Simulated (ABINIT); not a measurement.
## AlP (F-43m): G0W0 in ABINIT against the exchange cutoff

Aim: move the exchange cutoff of a G0W0 run on AlP (F-43m) over a wide range.

Program: ABINIT 10.8.3. Level of theory: PBE and many-body steps on it, plane waves. Results are calculated unless marked as measured.

The database entry behind the starting cell differs from later determinations by our own check (0.1 to 0.3 % short, probably kX units), so it need not match the best structure at ambient conditions.

## (1) Starting point

The structure is cubic, space group F-43m (No. 216). Conventional cell: a = 5.451 Å, b = 5.451 Å, c = 5.451 Å, α = 90.00°, β = 90.00°, γ = 90.00°. Nearest to Al lie 4 P at 2.36 Å. Nearest to P lie 4 Al at 2.36 Å. Farther neighbours are not listed.

As a file:

```cif
data_structure
_symmetry_space_group_name_H-M 'P 1'
_symmetry_Int_Tables_number 1
_cell_length_a 3.8544
_cell_length_b 3.8544
_cell_length_c 3.8544
_cell_angle_alpha 60.000
_cell_angle_beta 60.000
_cell_angle_gamma 60.000
_cell_volume 40.49
loop_
_atom_site_label
_atom_site_type_symbol
_atom_site_fract_x
_atom_site_fract_y
_atom_site_fract_z
_atom_site_occupancy
Al1 Al 0.00000 0.00000 0.00000 1
P2 P 0.25000 0.25000 0.25000 1
```

The cell and positions come from the Crystallography Open Database and are kept as given unless a step says otherwise.

## (2) Screening, 4×4×4 mesh, 69 bands, screening to 130.6 eV

This step: ABINIT 10.8.3; RPA screening on PBE, plane waves, norm-conserving pseudopotentials.

The RPA dielectric matrix is built and inverted for each q.

Contents of run.abi:

```
acell 3*1.0 Angstrom
rprim 
  -0.000000000000 2.725500000000 2.725500000000
  2.725500000000 -0.000000000000 2.725500000000
  2.725500000000 2.725500000000 -0.000000000000
ntypat 2
znucl 13 15
natom 2
typat 1 2
xred 
  0.000000000000 0.000000000000 0.000000000000
  0.250000000000 0.250000000000 0.250000000000
pp_dirpath "pseudos"
pseudos "Al.upf, P.upf"
ecut 18
ngkpt 4 4 4
nshiftk 1
shiftk 0 0 0
kptopt 1
chksymbreak 0
istwfk *1
occopt 1
irdwfk 1
optdriver 3
nband 69
ecuteps 4.8
inclvkb 2
awtr 1
symchi 1
indata_prefix "in"
outdata_prefix "out"
tmpdata_prefix "tmp"
```

On the command line:

```console
OMP_NUM_THREADS=1 mpirun -n 4 abinit run.abi > log
```

Output:

```text
.Version 10.8.3 of ABINIT. v10.8.2 released Aug 2026.

 Symmetries : space group F-4 3 m (#216); Bravais cF (face-center cubic)
[... echo of the input left out ...]
== DATASET  1 ==================================================================
-   mpi_nproc: 4, omp_nthreads: 1 (-1 if OMP is not activated)

--- !DatasetInfo
iteration_state: {dtset: 1, }
dimensions: {natom: 2, nkpt: 8, mband: 69, nsppol: 1, nspinor: 1, nspden: 1, mpw: 1008, }
cutoff_energies: {ecut:  18.0, pawecutdg:  -1.0, }
electrons: {nelect:   8.00000000E+00, charge:   0.00000000E+00, occopt:   1.00000000E+00, tsmear:   1.00000000E-02, }

 SCREENING: Calculation of the susceptibility and dielectric matrices

 Based on a program developped by R.W. Godby, V. Olevano, G. Onida, and L. Reining.
 Incorporated in ABINIT by V. Olevano, G.-M. Rignanese, and M. Torrent.
.Using double precision arithmetic ; gwpc =  8

[... cell and pseudopotentials left out ...]
--------------------------------------------------------------------------------

 ==== K-mesh for the wavefunctions ====
 Number of points in the irreducible wedge :     8
[... list of points left out ...]
 Together with 24 symmetry operations and time-reversal symmetry
 yields    64 points in the full Brillouin Zone.

 ==== Q-mesh for the screening function ====
 Number of points in the irreducible wedge :     8
[... list of points left out ...]
 Together with 24 symmetry operations and time-reversal symmetry
 yields    64 points in the full Brillouin Zone.

 setmesh: FFT mesh size selected  =    24x   24x   24
          total number of points  =        13824

 vcoul_init : cutoff-mode = AUXILIARY_FUNCTION
 q-points for optical limit:   1
     1)      0.000010    0.000020    0.000030

- screening: taking advantage of time-reversal symmetry
- Maximum band index for partially occupied states nbvw = 4
- Remaining bands to be divided among processors   nbcw = 65
- Number of bands treated by each node ~16

 Number of electrons calculated from density =    8.0000; Expected =    8.0000
 average of density, n =  0.029277
 r_s =    2.0128
 omega_plasma =   16.5051 [eV]

 calculating chi0 at frequencies [eV] :
  1    0.000000E+00    0.000000E+00
  2    0.000000E+00    1.650509E+01

--------------------------------------------------------------------------------
  q-point number  1        q = ( 0.000000, 0.000000, 0.000000) [r.l.u.]
--------------------------------------------------------------------------------
[... chi0 elements left out ...]
 For q-point:  0.000010 0.000020 0.000030
  dielectric constant =  10.6981
  dielectric constant without local fields =  12.1864

  Average fulfillment of the sum rule on Im[epsilon] for q-point    1 :     82.54  [%]
[... wings left out ...]
  q-point number  2        q = ( 0.250000, 0.000000, 0.000000) [r.l.u.]
--------------------------------------------------------------------------------
[... chi0 elements left out ...]
  Average fulfillment of the sum rule on Im[epsilon] for q-point    2 :     88.88  [%]

 [... 6 further q-points ...]
```

Run time: 5.6 s. Hardware: 4 MPI ranks of Arm Neoverse V1, shared host; peak memory 0.4 GiB; 22 s of CPU time.

This step gave:

```
ε∞ with local fields, on this mesh, along the program's q direction : 10.70
the same without local fields                                       : 12.19
plasma frequency                                                    : 16.51 eV
plane waves in the screening matrix                                 : 137
```

Local fields lower ε∞ by 12 %. On a Γ-centred mesh this coarse the value itself is usually too large, while a short band sum pulls it down.

## (3) 1.8 Ha

This step: G0W0 on PBE, plane waves, norm-conserving pseudopotentials.

Edit run.abi of step 2 so:

```diff
@@ -23,8 +23,17 @@
 irdwfk 1
-optdriver 3
+optdriver 4
 nband 69
+gwcalctyp 0
+ecutsigx 1.8
+symsigma 1
+nkptgw 2
+kptgw 
+  0.0000000000 0.0000000000 0.0000000000
+  0.5000000000 0.5000000000 0.0000000000
+bdgw 
+  2 8
+  3 6
 ecuteps 4.8
-inclvkb 2
-awtr 1
-symchi 1
+irdscr 1
+ppmodel 1
 indata_prefix "in"
```

Output:

```text
.Version 10.8.3 of ABINIT. v10.8.2 released Aug 2026.

 Symmetries : space group F-4 3 m (#216); Bravais cF (face-center cubic)
[... echo of the input left out ...]
== DATASET  1 ==================================================================
-   mpi_nproc: 4, omp_nthreads: 1 (-1 if OMP is not activated)

--- !DatasetInfo
iteration_state: {dtset: 1, }
dimensions: {natom: 2, nkpt: 8, mband: 69, nsppol: 1, nspinor: 1, nspden: 1, mpw: 1008, }
cutoff_energies: {ecut:  18.0, pawecutdg:  -1.0, }
electrons: {nelect:   8.00000000E+00, charge:   0.00000000E+00, occopt:   1.00000000E+00, tsmear:   1.00000000E-02, }

 SIGMA: Calculation of the GW corrections

 Based on a program developped by R.W. Godby, V. Olevano, G. Onida, and L. Reining.
 Incorporated in ABINIT by V. Olevano, G.-M. Rignanese, and M. Torrent.
.Using double precision arithmetic ; gwpc =  8

[... cell and pseudopotentials left out ...]
--------------------------------------------------------------------------------

 ==== K-mesh for the wavefunctions ====
 Number of points in the irreducible wedge :     8
[... list of points left out ...]
 Together with 24 symmetry operations and time-reversal symmetry
 yields    64 points in the full Brillouin Zone.

 ==== Q-mesh for screening function ====
 Number of points in the irreducible wedge :     8
[... list of points left out ...]
 Together with 24 symmetry operations and time-reversal symmetry
 yields    64 points in the full Brillouin Zone.

 vcoul_init : cutoff-mode = AUXILIARY_FUNCTION
 q-points for optical limit:   1
     1)      0.000010    0.000020    0.000030
 setmesh: FFT mesh size selected  =    18x   18x   18
          total number of points  =         5832

 Number of electrons calculated from density =    8.0000; Expected =    8.0000
 average of density, n =  0.029277
 r_s =    2.0128
 omega_plasma =   16.5051 [eV]

 === KS Band Gaps ===
  >>>> For spin  1
   Minimum direct gap =   3.3252 [eV], located at k-point      :   0.0000  0.0000  0.0000
   Fundamental gap    =   1.5639 [eV], Top of valence bands at :   0.0000  0.0000  0.0000
                                       Bottom of conduction at :   0.5000  0.5000  0.0000
 SIGMA fundamental parameters:
 PLASMON POLE MODEL  1
 number of plane-waves for SigmaX                   27
 number of plane-waves for SigmaC and W             27
 number of plane-waves for wavefunctions           965
 number of bands                                    69
 number of independent spin polarizations            1
 number of spinorial components                      1
 number of k-points in IBZ                           8
 number of q-points in IBZ                           8
 number of symmetry operations                      24
 number of k-points in BZ                           64
 number of q-points in BZ                           64
 number of frequencies for dSigma/dE                 9
 frequency step for dSigma/dE [eV]                0.25
 number of omega for Sigma on real axis              0
 max omega for Sigma on real axis  [eV]           0.00
 zcut for avoiding poles [eV]                     0.10

 EPSILON^-1 parameters (SCR file):
 dimension of the eps^-1 matrix on file            137
 dimension of the eps^-1 matrix used                27
 number of plane-waves for wavefunctions           965
 number of bands                                    69
 number of q-points in IBZ                           8
 number of frequencies                               2
 number of real frequencies                          1
 number of imag frequencies                          1

 matrix elements of self-energy operator (all in [eV])

 Perturbative Calculation

--- !SelfEnergy_ee
iteration_state: {dtset: 1, }
kpoint     : [   0.000,    0.000,    0.000, ]
spin       : 1
KS_gap     :    3.325
QP_gap     :    4.010
Delta_QP_KS:    0.684
data: !SigmaeeData |
     Band     E0 <VxcDFT>   SigX SigC(E0)      Z dSigC/dE  Sig(E)    E-E0       E
        2   3.875 -11.917 -13.308   1.908   0.779  -0.284 -11.514   0.402   4.277
        3   3.875 -11.917 -13.308   1.908   0.779  -0.284 -11.514   0.402   4.277
        4   3.875 -11.917 -13.308   1.908   0.779  -0.284 -11.514   0.402   4.277
        5   7.200 -10.063  -4.670  -4.015   0.789  -0.267  -8.976   1.087   8.287
        6   8.440  -9.549  -4.471  -4.034   0.784  -0.276  -8.730   0.818   9.258
        7   8.440  -9.549  -4.471  -4.034   0.784  -0.276  -8.730   0.818   9.258
        8   8.440  -9.549  -4.471  -4.034   0.784  -0.276  -8.730   0.818   9.258

--- !SelfEnergy_ee
iteration_state: {dtset: 1, }
kpoint     : [   0.500,    0.500,    0.000, ]
spin       : 1
KS_gap     :    3.679
QP_gap     :    4.120
Delta_QP_KS:    0.440
data: !SigmaeeData |
     Band     E0 <VxcDFT>   SigX SigC(E0)      Z dSigC/dE  Sig(E)    E-E0       E
        3   1.760 -10.976 -13.526   2.471   0.766  -0.306 -11.036  -0.061   1.699
        4   1.760 -10.976 -13.526   2.471   0.766  -0.306 -11.036  -0.061   1.699
        5   5.439  -8.285  -4.227  -3.582   0.799  -0.252  -7.905   0.380   5.819
        6   6.343  -9.002  -4.615  -3.599   0.796  -0.256  -8.375   0.627   6.970

== END DATASET(S) ==============================================================
================================================================================

 -outvars: echo values of variables after computation  --------
           etotal      0.0000000000E+00
            nband          69
             nkpt           8
          spgroup         216
 [... the other variables as echoed above ...]

 Calculation completed.
```

It took 2.3 s on 4 MPI ranks; peak memory 0.08 GiB; 8.9 s of CPU time.

Numbers from this step:

```yaml
g0w0_gap_on_the_points_computed: 1.542 eV
starting_gap_on_the_mesh: 1.564 eV
k_of_the_valence_top: 0, 0, 0
k_of_the_conduction_bottom: 0.5, 0.5, 0
z_at_the_valence_top: 0.779
z_at_the_conduction_bottom: 0.799
least_direct_g0w0_gap_on_the_computed_points: 4.010 eV
```

## (4) 3.6 Ha

Edit run.abi of step 3 so:

```diff
@@ -26,3 +26,3 @@
 gwcalctyp 0
-ecutsigx 1.8
+ecutsigx 3.6
 symsigma 1
```

Output:

```text
.Version 10.8.3 of ABINIT. v10.8.2 released Aug 2026.

 Symmetries : space group F-4 3 m (#216); Bravais cF (face-center cubic)
[... echo of the input left out ...]
== DATASET  1 ==================================================================
-   mpi_nproc: 4, omp_nthreads: 1 (-1 if OMP is not activated)

--- !DatasetInfo
iteration_state: {dtset: 1, }
dimensions: {natom: 2, nkpt: 8, mband: 69, nsppol: 1, nspinor: 1, nspden: 1, mpw: 1008, }
cutoff_energies: {ecut:  18.0, pawecutdg:  -1.0, }
electrons: {nelect:   8.00000000E+00, charge:   0.00000000E+00, occopt:   1.00000000E+00, tsmear:   1.00000000E-02, }

 SIGMA: Calculation of the GW corrections

 Based on a program developped by R.W. Godby, V. Olevano, G. Onida, and L. Reining.
 Incorporated in ABINIT by V. Olevano, G.-M. Rignanese, and M. Torrent.
.Using double precision arithmetic ; gwpc =  8

[... cell and pseudopotentials left out ...]
--------------------------------------------------------------------------------

 ==== K-mesh for the wavefunctions ====
 Number of points in the irreducible wedge :     8
[... list of points left out ...]
 Together with 24 symmetry operations and time-reversal symmetry
 yields    64 points in the full Brillouin Zone.

 ==== Q-mesh for screening function ====
 Number of points in the irreducible wedge :     8
[... list of points left out ...]
 Together with 24 symmetry operations and time-reversal symmetry
 yields    64 points in the full Brillouin Zone.

 vcoul_init : cutoff-mode = AUXILIARY_FUNCTION
 q-points for optical limit:   1
     1)      0.000010    0.000020    0.000030
 setmesh: FFT mesh size selected  =    24x   24x   24
          total number of points  =        13824

 Number of electrons calculated from density =    8.0000; Expected =    8.0000
[...]
number of omega for Sigma on real axis              0
 max omega for Sigma on real axis  [eV]           0.00
 zcut for avoiding poles [eV]                     0.10

 EPSILON^-1 parameters (SCR file):
 dimension of the eps^-1 matrix on file            137
 dimension of the eps^-1 matrix used                89
 number of plane-waves for wavefunctions           965
 number of bands                                    69
 number of q-points in IBZ                           8
 number of frequencies                               2
 number of real frequencies                          1
 number of imag frequencies                          1

 matrix elements of self-energy operator (all in [eV])

 Perturbative Calculation

--- !SelfEnergy_ee
iteration_state: {dtset: 1, }
kpoint     : [   0.000,    0.000,    0.000, ]
spin       : 1
KS_gap     :    3.325
QP_gap     :    4.183
Delta_QP_KS:    0.857
data: !SigmaeeData |
     Band     E0 <VxcDFT>   SigX SigC(E0)      Z dSigC/dE  Sig(E)    E-E0       E
        2   3.875 -11.917 -14.122   1.576   0.768  -0.302 -12.400  -0.483   3.392
        3   3.875 -11.917 -14.122   1.576   0.768  -0.302 -12.400  -0.483   3.392
        4   3.875 -11.917 -14.122   1.576   0.768  -0.302 -12.400  -0.483   3.392
[...]
--- !SelfEnergy_ee
iteration_state: {dtset: 1, }
kpoint     : [   0.500,    0.500,    0.000, ]
spin       : 1
KS_gap     :    3.679
QP_gap     :    4.478
Delta_QP_KS:    0.798
data: !SigmaeeData |
     Band     E0 <VxcDFT>   SigX SigC(E0)      Z dSigC/dE  Sig(E)    E-E0       E
[...]
5   5.439  -8.285  -4.470  -3.631   0.796  -0.257  -8.139   0.146   5.585
        6   6.343  -9.002  -4.920  -3.702   0.792  -0.263  -8.701   0.301   6.644

== END DATASET(S) ==============================================================
================================================================================

 -outvars: echo values of variables after computation  --------
           etotal      0.0000000000E+00
            nband          69
             nkpt           8
          spgroup         216
 [... the other variables as echoed above ...]

 Calculation completed.
```

Elapsed: 3.2 s, on 4 MPI ranks; peak memory 0.39 GiB; 12 s of CPU time.

This step gave:

| Item | Value |
| --- | --- |
| G0W0 gap on the points computed | 2.193 eV |
| starting gap on the mesh | 1.564 eV |
| k of the valence top | 0, 0, 0 |
| k of the conduction bottom | 0.5, 0.5, 0 |
| Z at the valence top | 0.768 |
| Z at the conduction bottom | 0.796 |
| least direct G0W0 gap on the computed points | 4.182 eV |

(Continued in part 2 of 2.)

[Paths, hosts, dates, memory and timing lines, banners, echoed tables and standing remarks are left out of the program output.]

[Logs are printed without paths, hosts, clocks, repeated set-up lines and the standing remarks that a program may print on its own settings, such as how far it seeks lower states.]

[Runs of the session that timed out or met a known fault of the program may be left out.]

[Hosts, paths, dates, database ids (printed as entryN), source tags and the programs' standing remarks are cut or masked in the printed files.]

[G0W0 gaps are taken among the corrected bands and points alone; a level outside them can change the order at an edge.]

[Where the unnamed code stands beside ABINIT at settings called matched, ABINIT's density can come from a denser mesh and the files from another edition; pairs whose starting gaps differed by over 0.03 eV were left out, so agreement reads better than it is.]
